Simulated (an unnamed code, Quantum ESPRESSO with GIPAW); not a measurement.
# 127I and 9Be NMR of BeI2, calculated

Aim: the magnetic shielding tensor of every site in BeI2 and the field gradients at its nuclei.

Method: DFT, PBE, plane-wave PAW (pslibrary 1.0.0 recipes), scalar-relativistic, GIPAW; a patched development version of the program, in Quantum ESPRESSO with GIPAW 8.0dev (patched build).

### Step 1. The structure

It takes space group Ibam (No. 72, orthorhombic). The conventional cell has a = 6.025 Å, b = 11.316 Å, c = 6.035 Å, α = 90.00°, β = 90.00°, γ = 90.00°. Nearest to I lie 2 Be at 2.41 Å. Nearest to Be lie 4 I at 2.41 Å. Farther neighbours and most contacts between anions are not listed.

The cell is an entry of the Crystallography Open Database; it need not be the form that is stable at ambient conditions.

A relaxation of the atoms beforehand (unnamed code) moved none by more than 0.003 Å.

### Step 2. Self-consistent run

First the ground state. The response equations take the occupied wavefunctions as exact, so conv_thr is set much tighter than for an energy. No empty states are asked for: the response is solved without them. The mesh has a spacing of 0.30 Å⁻¹ at most. The PAW files were made with ld1.x from the pslibrary 1.0.0 recipes, with GIPAW reconstruction switched on.

scf.in

```
&control
  calculation = 'scf'
  prefix = 'x'
  outdir = './tmp/'
  pseudo_dir = './'
/
&system
  ibrav = 0
  nat = 6
  ntyp = 2
  ecutwfc = 55
  ecutrho = 330
  nbnd = 16
/
&electrons
  conv_thr = 1.0d-10
  mixing_beta = 0.7
  electron_maxstep = 100
/
ATOMIC_SPECIES
  I 126.904 I.pbe-n-kjpaw_psl.1.0.0-gipaw.UPF
  Be 9.012 Be.pbe-n-kjpaw_psl.1.0.0-gipaw.UPF
CELL_PARAMETERS angstrom
  -3.01250000 5.65800000 3.01750000
  3.01250000 -5.65800000 3.01750000
  3.01250000 5.65800000 -3.01750000
ATOMIC_POSITIONS crystal
  I 0.61786899 0.27878212 0.89665111
  I 0.38213101 0.72121788 0.10334889
  I 0.88213101 0.77878212 0.66091313
  I 0.11786899 0.22121788 0.33908687
  Be 0.75000000 0.75000000 0.00000000
  Be 0.25000000 0.25000000 0.00000000
K_POINTS automatic
  5 5 5 0 0 0
```

Run with:

```sh
> mpirun -np 2 pw.x -nk 2 -in scf.in > scf.out
```

The program printed:

```text
[...]
as large as its charge; the limit is 4.5
     Functions over the limit replaced by smooth ones with the moment of the charge, as mend_augmentation asks: 1
[...]
as large as its charge; the limit is 4.5
     Functions over the limit replaced by smooth ones with the moment of the charge, as mend_augmentation asks: 1
     This moves results (see INPUT_PW). Waves and levels in the save fit builds from 8.0dev_s219 on
     using ibrav=0 with symmetry is DISCOURAGED, use correct ibrav instead

     bravais-lattice index     =            0
     lattice parameter (alat)  =      13.3882  a.u.
     unit-cell volume          =    1388.3337 (a.u.)^3
     number of atoms/cell      =            6
     number of atomic types    =            2
     number of electrons       =        32.00
     number of Kohn-Sham states=           16
     kinetic-energy cutoff     =      55.0000  Ry
     charge density cutoff     =     330.0000  Ry
     scf convergence threshold =      1.0E-10
     mixing beta               =       0.7000
     number of iterations used =            8  plain     mixing
     Exchange-correlation= SLA-PW-PBX-PBC
                           (   1   4   3   4   0   0   0)
[...]
I                 7.00   126.90400     I ( 1.00)
     Be                2.00     9.01200     Be( 1.00)

      8 Sym. Ops., with inversion, found ( 4 have fractional translation)
[...]
number of k points=    27
[...]
Dense  grid:   140597 G-vectors     FFT dimensions: (  80,  80,  80)

     Smooth grid:    76563 G-vectors     FFT dimensions: (  64,  64,  64)

     Initial potential from superposition of free atoms

     starting charge      31.9994, renormalised to      32.0000
     Starting wfcs are   24 randomized atomic wfcs

     Self-consistent Calculation

     iteration #  1     ecut=    55.00 Ry     beta= 0.70
     Davidson diagonalization with overlap
     ethr =  1.00E-02,  avg # of iterations =  2.0

     Threshold (ethr) on eigenvalues was too large:
     Diagonalizing with lowered threshold

     Davidson diagonalization with overlap
     ethr =  9.54E-05,  avg # of iterations =  6.3

     total energy              =   -1529.49440050 Ry
     estimated scf accuracy    <       0.05358550 Ry

     iteration #  2     ecut=    55.00 Ry     beta= 0.70
     Davidson diagonalization with overlap
     ethr =  1.67E-04,  avg # of iterations =  3.4

     total energy              =   -1529.50504374 Ry
     estimated scf accuracy    <       0.01029034 Ry

     iteration #  3     ecut=    55.00 Ry     beta= 0.70
[...]
total energy              =   -1529.50706371 Ry
     estimated scf accuracy    <       0.00041299 Ry

[...]
total energy              =   -1529.50742228 Ry
[...]
iteration # 15     ecut=    55.00 Ry     beta= 0.70
     Davidson diagonalization with overlap
     ethr =  7.49E-13,  avg # of iterations =  2.0

     total energy              =   -1529.50742228 Ry
     estimated scf accuracy    <          3.2E-10 Ry

     iteration # 16     ecut=    55.00 Ry     beta= 0.70
     Davidson diagonalization with overlap
     ethr =  7.49E-13,  avg # of iterations =  4.9

     End of self-consistent calculation
     [one-electron energies left out]

!    total energy              =   -1529.50742228 Ry
     total all-electron energy =    -56990.940620 Ry
     estimated scf accuracy    <          3.7E-13 Ry

     The total energy is the sum of the following terms:
     one-electron contribution =       1.70920067 Ry
     hartree contribution      =      13.58909320 Ry
     xc contribution           =     -66.17936753 Ry
     ewald contribution        =     -84.34022594 Ry
     one-center paw contrib.   =   -1394.28612268 Ry

     convergence has been achieved in  16 iterations
[...]
JOB DONE.
```

It took 2.1 min on 2 MPI ranks of Arm Neoverse V1, shared host; peak memory 0.74 GiB; 4.3 min of CPU time.

It converged in 16 cycles to an estimated accuracy of 4e-13 Ry, on 27 irreducible k-points.

### Step 3. Shieldings

The job finds the current that a weak uniform field induces (applied as a long wave, q_gipaw) and the field that this current makes at each nucleus. On atoms with p or d valence electrons much of the paramagnetic part arises close to the nucleus, where the PAW partial waves rebuild the true states. pawproj makes the reconstruction use the PAW data sets' own projectors.

nmr.in

```
&inputgipaw
  job = 'nmr'
  prefix = 'x'
  tmp_dir = './tmp/'
  restart_mode = 'from_scratch'
  verbosity = 'low'
  q_gipaw = 0.01
  spline_ps = .true.
  conv_threshold = 1.0d-14
  use_nmr_macroscopic_shape = .true.
  pawproj(1) = .true.
  pawproj(2) = .true.
/
```

Run with:

```sh
> mpirun -np 2 gipaw.x -in nmr.in > nmr.out
```

The program printed:

```text
[banner, memory and clock lines left out]
[a note of our patched build left out]

     Parallelizing q-star over 1 images

     IMPORTANT: XC functional enforced from input :
     Exchange-correlation= PBE
                           (   1   4   3   4   0   0   0)
     Any further DFT definition will be discarded
     Please, verify this is what you really want

     In I.pbe-n-kjpaw_psl.1.0.0-gipaw.UPF the largest augmentation function (projectors 1 and 4, L = 1) is 6.9 times
     as large as its charge; the limit is 4.5
     Functions over the limit replaced by smooth ones with the moment of the charge, as in the saved run: 1

     In Be.pbe-n-kjpaw_psl.1.0.0-gipaw.UPF the largest augmentation function (projectors 2 and 4, L = 1) is 6.4 times
     as large as its charge; the limit is 4.5
     Functions over the limit replaced by smooth ones with the moment of the charge, as in the saved run: 1
[...]
alpha_pv=     24.7183 eV

     spline_ps is .false., expect some extrapolation errors

     q-space interpolation up to    66.00 Rydberg

     GIPAW job: nmr
     NMR macroscopic correction: yes
             0.6667          0.0000          0.0000
             0.0000          0.6667          0.0000
             0.0000          0.0000          0.6667
[...]
Computing the magnetic susceptibility     isolve=0    ethr=  0.1000E-13
     Starting from scratch
     k-point #    1 of    27      pool #  1    cpu time:       2.2
[...]
End of magnetic susceptibility calculation

     f-sum rule (1st term):
           -34.3036         -0.0000         -0.0000
            -0.0000        -34.3036         -0.0000
            -0.0000         -0.0000        -34.3020

     f-sum rule (2nd term):
             0.0025         -0.0000         -0.0000
             0.0000          0.0024          0.0000
            -0.0000         -0.0000          0.0009

     f-sum rule (should be   -34.3010):
           -34.3012         -0.0000         -0.0000
            -0.0000        -34.3013         -0.0000
            -0.0000         -0.0000        -34.3011

[... susceptibilities left out ...]
     Contributions to the NMR chemical shifts: -------------------------------

     Macroscopic shape contribution in ppm:                    7.75
             7.7162         -0.0000          0.0000
             0.0000          7.7538          0.0000
             0.0000         -0.0000          7.7832

     Core contribution in ppm:

     Atom  1  I   pos: (  0.237082  0.986884  0.000000)  core sigma:        5697.05
     Atom  2  I   pos: (  0.188128 -0.188265  0.425916)  core sigma:        5697.05
     Atom  3  I   pos: (  0.237082  0.610354  0.425916)  core sigma:        5697.05
     Atom  4  I   pos: (  0.188128  0.188265  0.000000)  core sigma:        5697.05
     Atom  5  Be  pos: (  0.000000 -0.000000  0.638874)  core sigma:         130.01
     Atom  6  Be  pos: (  0.000000  0.000000  0.212958)  core sigma:         130.01

     Bare contribution in ppm:

     Atom  1  I   pos: (  0.237082  0.986884  0.000000)  bare sigma:          46.12
[...]
Atom  2  I   pos: (  0.188128 -0.188265  0.425916)  bare sigma:          46.12
[...]
Atom  3  I   pos: (  0.237082  0.610354  0.425916)  bare sigma:          46.12
[...]
Atom  4  I   pos: (  0.188128  0.188265  0.000000)  bare sigma:          46.12
[...]
Atom  5  Be  pos: (  0.000000 -0.000000  0.638874)  bare sigma:         -28.77
[...]
Atom  6  Be  pos: (  0.000000  0.000000  0.212958)  bare sigma:         -28.77
[...]
Diamagnetic contribution in ppm:

     Atom  1  I   pos: (  0.237082  0.986884  0.000000)  dia sigma:          -1.84
[...]
Atom  2  I   pos: (  0.188128 -0.188265  0.425916)  dia sigma:          -1.84
[...]
Atom  3  I   pos: (  0.237082  0.610354  0.425916)  dia sigma:          -1.84
[...]
Atom  4  I   pos: (  0.188128  0.188265  0.000000)  dia sigma:          -1.84
[...]
Atom  5  Be  pos: (  0.000000 -0.000000  0.638874)  dia sigma:           0.89
[...]
Atom  6  Be  pos: (  0.000000  0.000000  0.212958)  dia sigma:           0.89
[...]
Paramagnetic contribution in ppm:

     Atom  1  I   pos: (  0.237082  0.986884  0.000000)  para sigma:       -2355.91
[...]
Atom  2  I   pos: (  0.188128 -0.188265  0.425916)  para sigma:       -2355.91
[...]
Atom  3  I   pos: (  0.237082  0.610354  0.425916)  para sigma:       -2355.91
[...]
Atom  4  I   pos: (  0.188128  0.188265  0.000000)  para sigma:       -2355.91
[...]
Atom  5  Be  pos: (  0.000000 -0.000000  0.638874)  para sigma:         -14.17
[...]
Atom  6  Be  pos: (  0.000000  0.000000  0.212958)  para sigma:         -14.17
[...]
Paramagnetic US occ-occ contribution in ppm:

     Atom  1  I   pos: (  0.237082  0.986884  0.000000)  para_oo sigma:          -2.06
[...]
Atom  2  I   pos: (  0.188128 -0.188265  0.425916)  para_oo sigma:          -2.06
[...]
Atom  3  I   pos: (  0.237082  0.610354  0.425916)  para_oo sigma:          -2.06
[...]
Atom  4  I   pos: (  0.188128  0.188265  0.000000)  para_oo sigma:          -2.06
[...]
Atom  5  Be  pos: (  0.000000 -0.000000  0.638874)  para_oo sigma:          -0.04
[...]
Atom  6  Be  pos: (  0.000000  0.000000  0.212958)  para_oo sigma:          -0.04
[...]
Paramagnetic US L_R Q_R contribution in ppm:

     Atom  1  I   pos: (  0.237082  0.986884  0.000000)  para_lq sigma:         806.19
[...]
Atom  2  I   pos: (  0.188128 -0.188265  0.425916)  para_lq sigma:         806.19
[...]
Atom  3  I   pos: (  0.237082  0.610354  0.425916)  para_lq sigma:         806.19
[...]
Atom  4  I   pos: (  0.188128  0.188265  0.000000)  para_lq sigma:         806.19
[...]
Atom  5  Be  pos: (  0.000000 -0.000000  0.638874)  para_lq sigma:          -2.06
[...]
Atom  6  Be  pos: (  0.000000  0.000000  0.212958)  para_lq sigma:          -2.06
[...]
Total NMR chemical shifts in ppm: ---------------------------------------
     (adopting the Simpson convention for anisotropy and asymmetry)-----------

     Atom  1  I   pos: (  0.237082  0.986884  0.000000)  Total sigma:        4197.30
          4192.4345          4.2894         -0.0000
            16.8072       4237.7155         -0.0000
            -0.0000         -0.0000       4161.7513

     I       1    anisotropy:     64.13    eta:    0.6630
[...]
Atom  2  I   pos: (  0.188128 -0.188265  0.425916)  Total sigma:        4197.30
[... its tensor is left out ...]
     Atom  3  I   pos: (  0.237082  0.610354  0.425916)  Total sigma:        4197.30
[... its tensor is left out ...]
     Atom  4  I   pos: (  0.188128  0.188265  0.000000)  Total sigma:        4197.30
[... its tensor is left out ...]
     Atom  5  Be  pos: (  0.000000 -0.000000  0.638874)  Total sigma:          93.61
            95.3825          0.0000          0.0000
             0.0000         95.4440         -0.0000
            -0.0000         -0.0000         90.0025

     Be      5    anisotropy:     -5.41    eta:    0.0170
[...]
Atom  6  Be  pos: (  0.000000  0.000000  0.212958)  Total sigma:          93.61
[... its tensor is left out ...]
```

The job ended after 19 min (2 MPI ranks; peak memory 0.55 GiB; 37 min of CPU time).

The f-sum rule is met to 3.0e-4 of 34.3 (8.7e-4 %). Converged shieldings require that this miss be small, but a small miss does not prove them. This build smooths some augmentation functions of the files as it reads them, which, it says, moves results; by how much was not measured here.

From the symmetric part of each tensor, with principal values σ11 ≤ σ22 ≤ σ33: σ_iso is their mean, the span is σ33 − σ11 and the skew 3(σ_iso − σ22)/span. (gipaw.x prints an anisotropy in another convention.)

| site | atom no. | atoms in cell | σ_iso (ppm) | span (ppm) | skew |
| --- | --- | --- | --- | --- | --- |
| I | 1 | 4 | 4190 | 78 | 0.27 |
| Be | 5 | 2 | 85.86 | 5.47 | -0.99 |

The printed totals hold a macroscopic shape term of 7.8 ppm, which is taken off the shieldings here and below (some reference lines add a sphere's term back, as they say). It is the term of a spherical sample, from the valence susceptibility, a rough estimate, since the susceptibility converges slowly and lacks part of the PAW terms. Differences within the crystal don't depend on it, but shieldings of different compounds can't be compared to better than a few ppm without it.

In this run the largest span among the lighter atoms is that of Be (site symmetry 222), with principal values 82.22, 87.67 and 87.69 ppm.

How the isotropic values are made up (ppm). The core part is that of the free atom's core; bare is the current of the smooth valence states; the last two are what the PAW spheres add to the diamagnetic and the paramagnetic current:

| site | core | bare | reconstruction, dia | reconstruction, para |
| --- | --- | --- | --- | --- |
| I | 5697.1 | 46.1 | -1.8 | -1551.8 |
| Be | 130.0 | -28.8 | 0.9 | -16.3 |

[end of part 1 of 2]

[Banner, clock, file and message-heading lines were taken out of the pw.x and gipaw.x logs.]

[Logs are printed without paths, hosts, clocks, repeated set-up lines and the standing remarks that a program may print on its own settings, such as how far it seeks lower states.]

[Hosts, paths, dates, database ids (printed as entryN), source tags and the programs' standing remarks are cut or masked in the printed files.]

[Where no reference line passes its bar on scatter, no shift is given, so a measured shift of this compound may stand uncompared.]
